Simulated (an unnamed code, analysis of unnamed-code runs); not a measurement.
# How often does O try the jump in SnO2 (P4_2/mnm)?, part 2 of 2

Aim: the prefactor of a hop in SnO2 (P4_2/mnm) (V_O hop (2.6 Å), charge +2) from the modes of the moving atom at the start and at the top of a path found beforehand. Model: a cell of 72 host atoms with 1 O taken out.

unnamed code; plane-wave PAW DFT, PBEsol; finite-difference force constants of the moving atom alone; PAW set soft_1.

So far. Step 2 (Vibrations of the moving atom at the start point): The three modes are 251, 465 and 626 cm⁻¹: all real, a minimum for this atom with the others held.

**3. Vibrations of the moving atom at the top of the path**

The same at the top, where the mode along the path should be imaginary.

qp2.top.modes/input.yaml

```yaml
crystal:
  lattice:
    - [9.53562392, 0.0, 0.0]
    - [0.0, 9.53562392, 0.0]
    - [0.0, 0.0, 9.63570775]
  atoms:
    - { symbol: Sn, position: [0.24729186, 0.24804253, 0.1663807] }
    - { symbol: Sn, position: [-0.00039196, 0.00035882, 0.00016973] }
[... 4 atom lines left out ...]
    - { symbol: Sn, position: [0.25373822, 0.25448844, 0.5001546] }
[... 4 atom lines left out ...]
    - { symbol: O, position: [0.34710699, 0.34785163, 0.32671337] }
[... 5 atom lines left out ...]
    - { symbol: O, position: [0.34705925, 0.34780423, 0.67358103] }
[... 6 atom lines left out ...]
    - { symbol: Sn, position: [0.23836309, 0.76111364, 0.5001889] }
[... 12 atom lines left out ...]
    - { symbol: O, position: [0.60022828, 0.40106443, 0.15853456] }
[... 3 atom lines left out ...]
    - { symbol: Sn, position: [0.76036274, 0.23911206, 0.50018903] }
[... 1 atom line left out ...]
    - { symbol: O, position: [0.49155433, 0.49230361, 0.50018632] }
[... 15 atom lines left out ...]
    - { symbol: Sn, position: [0.74912378, 0.74987424, 0.50021251] }
    - { symbol: Sn, position: [0.5007733, 0.50151338, 0.30796091] }
[... 2 atom lines left out ...]
    - { symbol: O, position: [0.65253121, 0.6532836, 0.33024586] }
[... 2 atom lines left out ...]
    - { symbol: Sn, position: [0.50078543, 0.50152564, 0.69232018] }
[... 2 atom lines left out ...]
    - { symbol: O, position: [0.65261968, 0.65337219, 0.67016547] }
    - { symbol: O, position: [0.84740415, 0.84814848, 0.66605772] }
  symmetry: { detect: false }
total_charge: 2
basis:
  ecutwfc: 420
  xc_grid: 2
hamiltonian:
  xc: pbesol
  pseudopotentials: { kind: paw, paw: { folder: soft_1 }, xc_functional: pbe }
kpoints:
  mp_grid: { grid: [1, 1, 1], shift: [0.25, 0.25, 0.25] }
scf:
  occupations: { method: fixed }
  max_iter: 120
phonons:
  supercell: [1, 1, 1]
  displaced_sites: [43]
  amplitude: 0.02
```

The run is started by

```console
$ dft run input.yaml --threads 4 --pin off --max-ram 8478MiB --backend cpu --events-out ev --progress --plain --runs-dir out
```

Numbers of over 12 decimals in the logs are rounded to 6 here.

Output:

```text
[...]
Crystal: 71 atoms, lattice volume = 876.157 Å³
Basis set: ecut = 420 eV, 17081 PW (Γ), exchange–correlation on 128×128×144 points (8 copies of the dense FFT grid, shifted against one another)
Bands: 379, of which v1, the nominal top of the filled ones, is band 308 counted from 1 (307 counted from 0)
Symmetry: 1 space group operations
k-points: 1
[...]
SCF iter   1: F=—  HF=-169186.051376 eV  |F-HF|=—  |Δ(HF+E_count)|=         —  Δρ=7.41e-2  dr2=3.73e1  ethr=3.10e-3  ⟨swp⟩=4.0  Hψ=1303  notcnv=0  defer=68
[...]
SCF iter  14: F=-169176.253968 eV  HF=-169176.253968 eV  |F-HF|=5.82e-11  |Δ(HF+E_count)|=    0.00e0  Δρ=1.33e-7  dr2=1.60e-10  ethr=1.00e-12  ⟨swp⟩=17.0  Hψ=2452  notcnv=0
SCF 1 converged in 14 iterations: F = -169176.253968 eV  dr2 = 1.60e-10
[...]
SCF iter  10: F=-169176.254355 eV  HF=-169176.254355 eV  |F-HF|=2.91e-11  |Δ(HF+E_count)|=  8.73e-11  Δρ=9.73e-8  dr2=6.91e-11  ethr=1.00e-12  ⟨swp⟩=4.0  Hψ=1140  notcnv=0
SCF 2 converged in 10 iterations: F = -169176.254355 eV  dr2 = 6.91e-11
[...]
SCF iter   7: F=-169176.253819 eV  HF=-169176.253819 eV  |F-HF|=2.91e-11  |Δ(HF+E_count)|=    0.00e0  Δρ=8.32e-8  dr2=5.38e-11  ethr=1.00e-12  ⟨swp⟩=4.0  Hψ=1140  notcnv=0
SCF 3 converged in 7 iterations: F = -169176.253819 eV  dr2 = 5.38e-11
[...]
SCF iter  10: F=-169176.254358 eV  HF=-169176.254358 eV  |F-HF|=0.00e0  |Δ(HF+E_count)|=  1.16e-10  Δρ=9.76e-8  dr2=6.96e-11  ethr=1.00e-12  ⟨swp⟩=4.0  Hψ=1140  notcnv=0
SCF 4 converged in 10 iterations: F = -169176.254358 eV  dr2 = 6.96e-11
[...]
SCF iter   7: F=-169176.253816 eV  HF=-169176.253816 eV  |F-HF|=0.00e0  |Δ(HF+E_count)|=  5.82e-11  Δρ=8.34e-8  dr2=5.41e-11  ethr=1.00e-12  ⟨swp⟩=4.0  Hψ=1140  notcnv=0
SCF 5 converged in 7 iterations: F = -169176.253816 eV  dr2 = 5.41e-11
[...]
SCF iter  10: F=-169176.241370 eV  HF=-169176.241370 eV  |F-HF|=8.73e-11  |Δ(HF+E_count)|=  2.91e-11  Δρ=4.50e-8  dr2=1.40e-11  ethr=1.00e-12  ⟨swp⟩=4.0  Hψ=1137  notcnv=0
SCF 6 converged in 10 iterations: F = -169176.241370 eV  dr2 = 1.40e-11
[...]
SCF iter   7: F=-169176.242268 eV  HF=-169176.242268 eV  |F-HF|=8.73e-11  |Δ(HF+E_count)|=  5.82e-11  Δρ=9.47e-8  dr2=5.66e-11  ethr=1.00e-12  ⟨swp⟩=4.0  Hψ=1286  notcnv=0
SCF 7 converged in 7 iterations: F = -169176.242268 eV  dr2 = 5.66e-11
SCF converged after 14 iterations
Free energy (F): -169176.253968 eV
[...]
Internal energy: -169176.253968 eV  (E = F + TS)
E sigma→0 (E₀):  -169176.253968 eV
Fermi energy:    8.843036 eV
[...]
--- Forces (eV/Å), atoms counted from 1 ---
  atom   1  Sn     0.00106766     0.00107439    -0.00404951
  atom   2  Sn     0.00239159     0.00245869     0.00273172
  [... 4 atoms left out ...]
  atom   7  Sn     0.00298596     0.00300760    -0.00247561
  [... 4 atoms left out ...]
  atom  12  O     -0.00387921    -0.00387837     0.00886544
  [... 5 atoms left out ...]
  atom  18  O      0.00491431     0.00491214    -0.00459252
  [... 23 atoms left out ...]
  atom  42  Sn    -0.00560171     0.00597500    -0.00332240
  [... 1 atom left out ...]
  atom  44  O      0.01312490     0.01324449    -0.02242098
  [... 15 atoms left out ...]
  atom  60  Sn    -0.00201681    -0.00199728    -0.00756308
  atom  61  Sn    -0.01063080    -0.01041480     0.02082897
  [... 2 atoms left out ...]
  atom  64  O      0.00699020     0.00696635    -0.00059492
  [... 2 atoms left out ...]
  atom  67  Sn    -0.01117816    -0.01095501     0.01485088
  [... 2 atoms left out ...]
  atom  70  O     -0.00306928    -0.00309378    -0.00221656
  [... 1 atom left out ...]
  max |Σ_I F_I| component: 1.08e-6 eV/Å
--- Band table (eV) ---
[...]
transpose residual: 2.7e-5 eV/Å²
[...]
frequencies among the named sites at Γ of the cell (cm⁻¹): -232.34 183.99 1016.51
  unstable modes among the named sites: 1
  frequencies as built, with no sum rule (cm⁻¹): -232.34 183.99 1016.51
  zero-point energy: 0.074422 eV/cell   skipped modes (ω ≤ 0): 1, of them read as no rigid motion or as one in doubt: 1 (1.000e0 modes/cell left out, lowest -232.34 cm⁻¹)
[...]
```

The job ended after 2.7 min (4 threads of Arm Neoverse V1, shared host; peak memory 1.9 GiB; 10 min of CPU time).

Numbers from this step:

* free energy: -169176.2540 eV
* frequencies of moving atom: -232.3, 184.0, 1017 cm⁻¹ (negative: imaginary)

The three modes are 232i, 184 and 1017 cm⁻¹: one imaginary, a saddle of first order for this atom with the others held.

**4. Attempt frequency and hop rate**

Analysis of the runs above: harmonic transition-state theory from the moving atom's modes alone (Vineyard), PBEsol; PAW set soft_1.

It gives:

```yaml
attempt_frequency: 11.70 THz
```

Hop rate against temperature:

| temperature (K) | hop rate (1/s) |
| --- | --- |
| 200 | 5.0e-18 |
| 300 | 6.6e-8 |
| 400 | 0.00765 |
| 600 | 881 |
| 800 | 3.0e5 |
| 1000 | 9.9e6 |

**5. Outcome**

| Quantity | Value |
| --- | --- |
| attempt frequency (attempt frequency and hop rate) | 11.7 THz |

**Reading.** The attempt frequency, the product of the three frequencies at the start over that of the two real ones at the top (Vineyard), is 11.7 THz. With the barrier of 1.21 eV it gives 8.8e+02 hops a second at 600 K along this one path; equivalent neighbouring sites multiply that. The host's atoms were held, though they move along the path too, so the prefactor is rough. Keep in mind: one k-point off the zone centre stands for the whole zone; spin–orbit coupling, which can matter with heavy atoms, is left out.

[Logs are printed without paths, hosts, clocks, repeated set-up lines and the standing remarks that a program may print on its own settings, such as how far it seeks lower states.]

[Hosts, paths, dates, database ids (printed as entryN), source tags and the programs' standing remarks are cut or masked in the printed files.]
